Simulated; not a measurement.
# Straining TiO2 (Pbcn): density functionals against G0W0

Does the cheap functional get the change of gap under strain right for TiO2 (Pbcn)?

Main program and level: unnamed code; a semilocal functional, HSE06 and G0W0, plane waves, PAW.

Most raw output is cut from this account.

## (1) The structure

Symmetry: Pbcn, No. 60, orthorhombic system. The conventional cell has a = 4.545 Å, b = 5.520 Å, c = 4.909 Å, α = 90.00°, β = 90.00°, γ = 90.00°. Nearest to Ti lie 6 O at 1.88 to 2.09 Å. Nearest to O lie 3 Ti at 1.88 to 2.09 Å. Farther neighbours and most contacts between anions are not listed.

Coordinates:

```cif
data_structure
_symmetry_space_group_name_H-M 'Pbcn'
_symmetry_Int_Tables_number 60
_cell_length_a 4.5453
_cell_length_b 5.5196
_cell_length_c 4.9092
_cell_angle_alpha 90.000
_cell_angle_beta 90.000
_cell_angle_gamma 90.000
_cell_volume 123.16
loop_
_atom_site_label
_atom_site_type_symbol
_atom_site_symmetry_multiplicity
_atom_site_Wyckoff_symbol
_atom_site_fract_x
_atom_site_fract_y
_atom_site_fract_z
_atom_site_occupancy
Ti1 Ti 4 c 0.50000 0.67299 0.75000 1
O1 O 8 d 0.72855 0.61828 0.08135 1
```

The start is the Materials Project's (PBE, PBE+U or r2SCAN) relaxed structure. This is not the form that TiO2 usually takes at ambient conditions.

## (2) Unstrained: relaxing the ions

A relaxation at this level of theory: leftover forces would pass straight into the levels.

This step: DFT, LDA, plane waves, PAW; PAW set soft_1.

input.yaml reads:

```yaml
crystal:
  lattice:
    - [4.54534955, 0.0, 0.0]
    - [0.0, 5.51961944, 0.0]
    - [0.0, 0.0, 4.90919686]
  atoms:
    - { symbol: Ti, position: [0.5, 0.67299093, 0.75] }
    - { symbol: Ti, position: [0.0, 0.82700907, 0.25] }
    - { symbol: Ti, position: [0.5, 0.32700907, 0.25] }
    - { symbol: Ti, position: [0.0, 0.17299093, 0.75] }
    - { symbol: O, position: [0.72854938, 0.61827536, 0.08135092] }
    - { symbol: O, position: [0.22854938, 0.88172464, 0.91864908] }
    - { symbol: O, position: [0.77145062, 0.88172464, 0.58135092] }
    - { symbol: O, position: [0.27145062, 0.61827536, 0.41864908] }
    - { symbol: O, position: [0.72854938, 0.38172464, 0.58135092] }
    - { symbol: O, position: [0.22854938, 0.11827536, 0.41864908] }
    - { symbol: O, position: [0.77145062, 0.11827536, 0.08135092] }
    - { symbol: O, position: [0.27145062, 0.38172464, 0.91864908] }
kpoints:
  mp_grid: { grid: [4, 4, 4] }
hamiltonian:
  xc: lda
  pseudopotentials: { kind: paw, paw: { folder: soft_1 }, xc_functional: pbe }
scf:
  occupations: { method: fermi_dirac, width: 0.02 }
relax:
  f_tol: 0.01
output:
  write_density: true
  write_potential: true
  elf: true
  volumetric_format: npy
```

Launch:

```bash
> dft run input.yaml --threads 2 --pin off --max-ram 92160MiB --backend cuda --events-out ev --progress --plain --runs-dir out --devices 1 --max-vram 13GiB
```

It took 17 s on 1 × NVIDIA H100 80GB HBM3 (shared by 6 runs) with 2 threads of AMD EPYC 7R13 (Zen 3), shared host; peak memory 1 GiB; 16 s of CPU time.

The steps of the relaxation:

| step | energy less that of the first step (eV) | largest force component (eV/Å) |
| --- | --- | --- |
| 1 | 0.0000 | 0.1273 |
| 2 | -0.0078 | 0.0735 |
| 3 | -0.0101 | 0.0375 |
| 4 | -0.0104 | 0.0213 |
| 5 | -0.0106 | 0.0028 |
| 6 | -0.0106 | 0.0028 |

Forces are held to the 8 operations that the run works with; a distortion that breaks them can't arise in this run.

The atoms that moved most (Å):

| atom | dx | dy | dz | length |
| --- | --- | --- | --- | --- |
| O10 | -0.008 | 0.018 | -0.004 | 0.020 |
| O11 | 0.008 | 0.018 | 0.004 | 0.020 |
| O12 | 0.008 | -0.018 | -0.004 | 0.020 |
| O9 | -0.008 | -0.018 | 0.004 | 0.020 |
| O8 | 0.008 | 0.018 | -0.004 | 0.020 |
| O6 | -0.008 | -0.018 | -0.004 | 0.020 |
| O7 | 0.008 | -0.018 | 0.004 | 0.020 |
| O5 | -0.008 | 0.018 | 0.004 | 0.020 |

## (3) Unstrained: LDA

input.yaml reads:

```yaml
crystal:
  lattice:
    - [4.54534955, 0.0, 0.0]
    - [0.0, 5.51961944, 0.0]
    - [0.0, 0.0, 4.90919686]
  atoms:
    - { symbol: Ti, position: [0.5, 0.6735433344, 0.75] }
    - { symbol: Ti, position: [0.0, 0.8264566656, 0.25] }
    - { symbol: Ti, position: [0.5, 0.3264566656, 0.25] }
    - { symbol: Ti, position: [0.0, 0.1735433344, 0.75] }
    - { symbol: O, position: [0.7267146829, 0.6214461128, 0.0822389199] }
    - { symbol: O, position: [0.2267146829, 0.8785538872, 0.9177610801] }
    - { symbol: O, position: [0.7732853171, 0.8785538872, 0.5822389199] }
    - { symbol: O, position: [0.2732853171, 0.6214461128, 0.4177610801] }
    - { symbol: O, position: [0.7267146829, 0.3785538872, 0.5822389199] }
    - { symbol: O, position: [0.2267146829, 0.1214461128, 0.4177610801] }
    - { symbol: O, position: [0.7732853171, 0.1214461128, 0.0822389199] }
    - { symbol: O, position: [0.2732853171, 0.3785538872, 0.9177610801] }
kpoints:
  mp_grid: { grid: [6, 4, 6] }
  band_path:
    path:
      - [0.0, 0.0, 0.0]
      - [0.5, 0.0, 0.0]
      - [0.5, 0.5, 0.0]
      - [0.0, 0.5, 0.0]
      - [0.0, 0.0, 0.5]
      - [0.5, 0.0, 0.5]
      - [0.5, 0.5, 0.5]
      - [0.0, 0.5, 0.5]
    npoints: 1
hamiltonian:
  xc: lda
  pseudopotentials: { kind: paw, paw: { folder: soft_1 }, xc_functional: pbe }
scf:
  occupations: { method: fermi_dirac, width: 0.02 }
  n_extra_bands: 8
output:
  eigenvalues: true
  forces: true
  stress: true
```

Run time: 14 s. Hardware: 1 × NVIDIA H100 80GB HBM3 (shared by 6 runs) with 2 threads; peak memory 0.97 GiB; 23 s of CPU time.

This step gave:

```
pressure             : -8.560 GPa
gap                  : 2.529 eV
valence top at       : Γ
conduction bottom at : Z
least direct gap     : 2.587 eV
```

The gap is indirect, with the least direct gap 0.06 eV higher. The pressure of -9 GPa says that this functional would shrink the cell; it is kept.

## (4) Unstrained: G0W0

G0W0 replaces the xc potential by the self-energy, built once from these orbitals. Only a window of levels is corrected, while the sums run over the empty bands that the input names. This step takes PAW set soft_1 files.

This step: G0W0 on LDA, plane waves, PAW; PAW set soft_1.

input.yaml, the sections that differ from step 3:

```yaml
kpoints:
  mp_grid: { grid: [4, 2, 4] }
scf:
  occupations: { method: fixed }
gw:
  n_empty_bands: 463
  ecut_chi: 140
  qp_bands: [v4, c4]
  qp_kpoints: band_edges
  screening: { model: contour_deformation }
# crystal, hamiltonian: as in step 3
# output: removed
```

It took 54 s on 1 × NVIDIA H100 80GB HBM3 (shared by 6 runs) with 2 threads; peak memory 2.1 GiB.

Numbers from this step:

```
bands summed                                 : 511
RPA ε∞ on this mesh (eigenvalues)            : 6.553, 7.598, 8.062
plane waves in the screening matrix          : 463
q-points in the mesh                         : 32
G0W0 gap on the mesh                         : 4.071 eV
k of the valence top                         : 0, 0, 0
k of the conduction bottom                   : 0, 0, -0.5
starting gap on the mesh                     : 2.528 eV
Z at the valence top                         : 0.7115
Z at the conduction bottom                   : 0.7219
least direct G0W0 gap on the computed points : 4.210 eV
```

The gap on the mesh goes from 2.53 eV to 4.07 eV, a correction of +1.54 eV. Between the two edge states, bare exchange in place of the xc potential would open the gap by 12.99 eV, and correlation takes back 11.44 eV.

## (5) Unstrained: HSE06

HSE06 mixes in a quarter of exact exchange at short range. Exchange couples all pairs of k points, which makes a full band path dear, so levels are read on the mesh and at chosen points.

This step: DFT, HSE06, plane waves, PAW; PAW set soft_1.

Edit input.yaml of step 4 so:

```diff
@@ -20,12 +20,20 @@
   mp_grid: { grid: [4, 2, 4] }
+  band_path:
+    path:
+      - [0.0, 0.0, 0.0]
+      - [0.5, 0.0, 0.0]
+      - [0.5, 0.5, 0.0]
+      - [0.0, 0.5, 0.0]
+      - [0.0, 0.0, 0.5]
+      - [0.5, 0.0, 0.5]
+      - [0.5, 0.5, 0.5]
+      - [0.0, 0.5, 0.5]
+    npoints: 1
 hamiltonian:
-  xc: lda
-  pseudopotentials: { kind: paw, paw: { folder: soft_1 }, xc_functional: pbe }
+  xc: hse06
+  pseudopotentials: { kind: paw, paw: { folder: soft_1 } }
 scf:
   occupations: { method: fixed }
-gw:
-  n_empty_bands: 463
-  ecut_chi: 140
-  qp_bands: [v4, c4]
-  qp_kpoints: band_edges
-  screening: { model: contour_deformation }
+  n_extra_bands: 8
+output:
+  eigenvalues: true
```

Elapsed: 42 s, on 1 × NVIDIA H100 80GB HBM3 (shared by 6 runs) with 2 threads; peak memory 1.5 GiB.

Numbers from this step:

```
gap                     : 4.155 eV
valence top at          : Γ
conduction bottom at    : Z
least direct gap        : 4.218 eV
exact-exchange fraction : 0.25
```

The gap stands +1.63 eV against LDA.

## (6) Hydrostatic +3.0 %: relaxing the ions

This step: DFT, LDA, plane waves, PAW; PAW set soft_1.

The cell differs from the one that the last finished run ended in (a 4.545 → 4.682 Å, b 5.520 → 5.685 Å, c 4.909 → 5.056 Å).

Edit input.yaml of step 5 so:

```diff
@@ -2,5 +2,5 @@
   lattice:
-    - [4.54534955, 0.0, 0.0]
-    - [0.0, 5.51961944, 0.0]
-    - [0.0, 0.0, 4.90919686]
+    - [4.6817100365, 0.0, 0.0]
+    - [0.0, 5.6852080232, 0.0]
+    - [0.0, 0.0, 5.0564727658]
   atoms:
@@ -19,21 +19,9 @@
 kpoints:
-  mp_grid: { grid: [4, 2, 4] }
-  band_path:
-    path:
-      - [0.0, 0.0, 0.0]
-      - [0.5, 0.0, 0.0]
-      - [0.5, 0.5, 0.0]
-      - [0.0, 0.5, 0.0]
-      - [0.0, 0.0, 0.5]
-      - [0.5, 0.0, 0.5]
-      - [0.5, 0.5, 0.5]
-      - [0.0, 0.5, 0.5]
-    npoints: 1
+  mp_grid: { grid: [4, 4, 4] }
 hamiltonian:
-  xc: hse06
-  pseudopotentials: { kind: paw, paw: { folder: soft_1 } }
+  xc: lda
+  pseudopotentials: { kind: paw, paw: { folder: soft_1 }, xc_functional: pbe }
 scf:
-  occupations: { method: fixed }
-  n_extra_bands: 8
-output:
-  eigenvalues: true
+  occupations: { method: fermi_dirac, width: 0.02 }
+relax:
+  f_tol: 0.01
```

Run time: 10 s. Hardware: 1 × NVIDIA H100 80GB HBM3 (shared by 6 runs) with 2 threads; peak memory 0.98 GiB.

The steps of the relaxation:

| step | energy less that of the first step (eV) | largest force component (eV/Å) |
| --- | --- | --- |
| 1 | 0.0000 | 0.3151 |
| 2 | -0.0441 | 0.1730 |
| 3 | -0.0599 | 0.1720 |
| 4 | -0.0730 | 0.0772 |
| 5 | -0.0755 | 0.0317 |
| 6 | -0.0761 | 0.0015 |
| 7 | -0.0761 | 0.0015 |

Forces are held to the 8 operations that the run works with; a distortion that breaks them can't arise in this run.

The atoms that moved most (Å):

| atom | dx | dy | dz | length |
| --- | --- | --- | --- | --- |
| O7 | 0.005 | -0.044 | -0.003 | 0.045 |
| O6 | -0.005 | -0.044 | 0.003 | 0.045 |
| O9 | -0.005 | -0.044 | -0.003 | 0.045 |
| O11 | 0.005 | 0.044 | -0.003 | 0.045 |
| O10 | -0.005 | 0.044 | 0.003 | 0.045 |
| O12 | 0.005 | -0.044 | 0.003 | 0.045 |
| O5 | -0.005 | 0.044 | -0.003 | 0.045 |
| O8 | 0.005 | 0.044 | 0.003 | 0.045 |

## (7) Hydrostatic +3.0 %: LDA

input.yaml reads:

```yaml
crystal:
  lattice:
    - [4.6817100365, 0.0, 0.0]
    - [0.0, 5.6852080232, 0.0]
    - [0.0, 0.0, 5.0564727658]
  atoms:
    - { symbol: Ti, position: [0.5, 0.6796976742, 0.75] }
    - { symbol: Ti, position: [0.0, 0.8203023258, 0.25] }
    - { symbol: Ti, position: [0.5, 0.3203023258, 0.25] }
    - { symbol: Ti, position: [0.0, 0.1796976742, 0.75] }
    - { symbol: O, position: [0.7256580877, 0.6292590139, 0.0816605132] }
    - { symbol: O, position: [0.2256580877, 0.8707409861, 0.9183394868] }
    - { symbol: O, position: [0.7743419123, 0.8707409861, 0.5816605132] }
    - { symbol: O, position: [0.2743419123, 0.6292590139, 0.4183394868] }
    - { symbol: O, position: [0.7256580877, 0.3707409861, 0.5816605132] }
    - { symbol: O, position: [0.2256580877, 0.1292590139, 0.4183394868] }
    - { symbol: O, position: [0.7743419123, 0.1292590139, 0.0816605132] }
    - { symbol: O, position: [0.2743419123, 0.3707409861, 0.9183394868] }
kpoints:
  mp_grid: { grid: [6, 4, 6] }
  band_path:
    path:
      - [0.0, 0.0, 0.0]
      - [0.5, 0.0, 0.0]
      - [0.5, 0.5, 0.0]
      - [0.0, 0.5, 0.0]
      - [0.0, 0.0, 0.5]
      - [0.5, 0.0, 0.5]
      - [0.5, 0.5, 0.5]
      - [0.0, 0.5, 0.5]
    npoints: 1
hamiltonian:
  xc: lda
  pseudopotentials: { kind: paw, paw: { folder: soft_1 }, xc_functional: pbe }
scf:
  occupations: { method: fermi_dirac, width: 0.02 }
  n_extra_bands: 8
output:
  eigenvalues: true
  forces: true
  stress: true
  write_density: true
  write_potential: true
  elf: true
  volumetric_format: npy
```

Run time: 7.5 s. Hardware: 1 × NVIDIA H100 80GB HBM3 (shared by 6 runs) with 2 threads; peak memory 1 GiB; 8.7 s of CPU time.

Numbers from this step:

| Quantity | Value |
| --- | --- |
| pressure | -22.87 GPa |
| gap | 2.264 eV |
| valence top at | Γ |
| conduction bottom at | Z |
| least direct gap | 2.324 eV |

The gap is indirect, with the least direct gap 0.06 eV higher. The pressure of -23 GPa says that this functional would shrink the cell; it is kept.

## (8) Hydrostatic +3.0 %: G0W0

This step: G0W0 on LDA, plane waves, PAW; PAW set soft_1.

input.yaml, the sections that differ from step 7:

```yaml
kpoints:
  mp_grid: { grid: [4, 2, 4] }
scf:
  occupations: { method: fixed }
gw:
  n_empty_bands: 463
  ecut_chi: 140
  qp_bands: [v4, c4]
  qp_kpoints: band_edges
  screening: { model: contour_deformation }
# crystal, hamiltonian: as in step 7
# output: removed
```

Wall time 25 s (1 × NVIDIA H100 80GB HBM3 (shared by 6 runs) with 2 threads); peak memory 2.2 GiB; 40 s of CPU time.

Numbers from this step:

```
bands summed                                 : 511
RPA ε∞ on this mesh (eigenvalues)            : 5.942, 7.664, 8.393
plane waves in the screening matrix          : 511
G0W0 gap on the mesh                         : 3.763 eV
k of the valence top                         : 0, 0, 0
k of the conduction bottom                   : 0, 0, -0.5
starting gap on the mesh                     : 2.264 eV
least direct G0W0 gap on the computed points : 3.886 eV
```

The gap on the mesh goes from 2.26 eV to 3.76 eV, a correction of +1.50 eV. Between the two edge states, bare exchange in place of the xc potential would open the gap by 13.08 eV, and correlation takes back 11.58 eV.

## (9) Hydrostatic +3.0 %: HSE06

This step: DFT, HSE06, plane waves, PAW; PAW set soft_1.

Edit input.yaml of step 8 so:

```diff
@@ -20,12 +20,20 @@
   mp_grid: { grid: [4, 2, 4] }
+  band_path:
+    path:
+      - [0.0, 0.0, 0.0]
+      - [0.5, 0.0, 0.0]
+      - [0.5, 0.5, 0.0]
+      - [0.0, 0.5, 0.0]
+      - [0.0, 0.0, 0.5]
+      - [0.5, 0.0, 0.5]
+      - [0.5, 0.5, 0.5]
+      - [0.0, 0.5, 0.5]
+    npoints: 1
 hamiltonian:
-  xc: lda
-  pseudopotentials: { kind: paw, paw: { folder: soft_1 }, xc_functional: pbe }
+  xc: hse06
+  pseudopotentials: { kind: paw, paw: { folder: soft_1 } }
 scf:
   occupations: { method: fixed }
-gw:
-  n_empty_bands: 463
-  ecut_chi: 140
-  qp_bands: [v4, c4]
-  qp_kpoints: band_edges
-  screening: { model: contour_deformation }
+  n_extra_bands: 8
+output:
+  eigenvalues: true
```

It took 38 s on 1 × NVIDIA H100 80GB HBM3 (shared by 6 runs) with 2 threads; peak memory 1.5 GiB; 56 s of CPU time.

Numbers from this step:

- gap: 3.835 eV
- valence top at: Γ
- conduction bottom at: Z
- least direct gap: 3.889 eV

The gap stands +1.57 eV against LDA.

## (10) Hydrostatic -0.5 %: relaxing the ions

This step: DFT, LDA, plane waves, PAW; PAW set soft_1.

The cell differs from the one that the last finished run ended in (a 4.682 → 4.523 Å, b 5.685 → 5.492 Å, c 5.056 → 4.885 Å).

input.yaml reads:

```yaml
crystal:
  lattice:
    - [4.5226228022, 0.0, 0.0]
    - [0.0, 5.4920213428, 0.0]
    - [0.0, 0.0, 4.8846508757]
  atoms:
    - { symbol: Ti, position: [0.5, 0.6735433344, 0.75] }
    - { symbol: Ti, position: [0.0, 0.8264566656, 0.25] }
    - { symbol: Ti, position: [0.5, 0.3264566656, 0.25] }
    - { symbol: Ti, position: [0.0, 0.1735433344, 0.75] }
    - { symbol: O, position: [0.7267146829, 0.6214461128, 0.0822389199] }
    - { symbol: O, position: [0.2267146829, 0.8785538872, 0.9177610801] }
    - { symbol: O, position: [0.7732853171, 0.8785538872, 0.5822389199] }
    - { symbol: O, position: [0.2732853171, 0.6214461128, 0.4177610801] }
    - { symbol: O, position: [0.7267146829, 0.3785538872, 0.5822389199] }
    - { symbol: O, position: [0.2267146829, 0.1214461128, 0.4177610801] }
    - { symbol: O, position: [0.7732853171, 0.1214461128, 0.0822389199] }
    - { symbol: O, position: [0.2732853171, 0.3785538872, 0.9177610801] }
kpoints:
  mp_grid: { grid: [4, 4, 4] }
hamiltonian:
  xc: lda
  pseudopotentials: { kind: paw, paw: { folder: soft_1 }, xc_functional: pbe }
scf:
  occupations: { method: fermi_dirac, width: 0.02 }
relax:
  f_tol: 0.01
```

It took 6.7 s on 1 × NVIDIA H100 80GB HBM3 (shared by 6 runs) with 2 threads; peak memory 0.98 GiB; 6.8 s of CPU time.

Step by step:

| step | energy less that of the first step (eV) | largest force component (eV/Å) |
| --- | --- | --- |
| 1 | 0.0000 | 0.0617 |
| 2 | -0.0013 | 0.0358 |
| 3 | -0.0019 | 0.0172 |
| 4 | -0.0020 | 0.0021 |

The run keeps the 8 symmetry operations that it works with, so distortions that break them were not tested.

## (11) Hydrostatic -0.5 %: LDA

input.yaml reads:

```yaml
crystal:
  lattice:
    - [4.5226228022, 0.0, 0.0]
    - [0.0, 5.4920213428, 0.0]
    - [0.0, 0.0, 4.8846508757]
  atoms:
    - { symbol: Ti, position: [0.5, 0.6733415454, 0.75] }
    - { symbol: Ti, position: [0.0, 0.8266584546, 0.25] }
    - { symbol: Ti, position: [0.5, 0.3266584546, 0.25] }
    - { symbol: Ti, position: [0.0, 0.1733415454, 0.75] }
    - { symbol: O, position: [0.7273856086, 0.6200650065, 0.082036977] }
    - { symbol: O, position: [0.2273856086, 0.8799349935, 0.917963023] }
    - { symbol: O, position: [0.7726143914, 0.8799349935, 0.582036977] }
    - { symbol: O, position: [0.2726143914, 0.6200650065, 0.417963023] }
    - { symbol: O, position: [0.7273856086, 0.3799349935, 0.582036977] }
    - { symbol: O, position: [0.2273856086, 0.1200650065, 0.417963023] }
    - { symbol: O, position: [0.7726143914, 0.1200650065, 0.082036977] }
    - { symbol: O, position: [0.2726143914, 0.3799349935, 0.917963023] }
kpoints:
  mp_grid: { grid: [6, 4, 6] }
  band_path:
    path:
      - [0.0, 0.0, 0.0]
      - [0.5, 0.0, 0.0]
      - [0.5, 0.5, 0.0]
      - [0.0, 0.5, 0.0]
      - [0.0, 0.0, 0.5]
      - [0.5, 0.0, 0.5]
      - [0.5, 0.5, 0.5]
      - [0.0, 0.5, 0.5]
    npoints: 1
hamiltonian:
  xc: lda
  pseudopotentials: { kind: paw, paw: { folder: soft_1 }, xc_functional: pbe }
scf:
  occupations: { method: fermi_dirac, width: 0.02 }
  n_extra_bands: 8
output:
  eigenvalues: true
  forces: true
  stress: true
```

Wall time 6.4 s (1 × NVIDIA H100 80GB HBM3 (shared by 6 runs) with 2 threads); peak memory 0.97 GiB; 9.7 s of CPU time.

This step gave:

```
pressure             : -5.363 GPa
gap                  : 2.595 eV
valence top at       : Γ
conduction bottom at : Z
least direct gap     : 2.656 eV
```

The gap is indirect, with the least direct gap 0.06 eV higher. The pressure of -5 GPa says that this functional would shrink the cell; it is kept.

[end of part 1 of 3]

[Paths, hosts, dates, memory and timing lines, banners, echoed tables and standing remarks are left out of the program output.]

[Logs are printed without paths, hosts, clocks, repeated set-up lines and the standing remarks that a program may print on its own settings, such as how far it seeks lower states.]

[Runs of the session that timed out or met a known fault of the program may be left out.]

[Cells called generated may have been cut or substituted from an entry of the Crystallography Open Database or the Materials Project.]

[Hosts, paths, dates, database ids (printed as entryN), source tags and the programs' standing remarks are cut or masked in the printed files.]
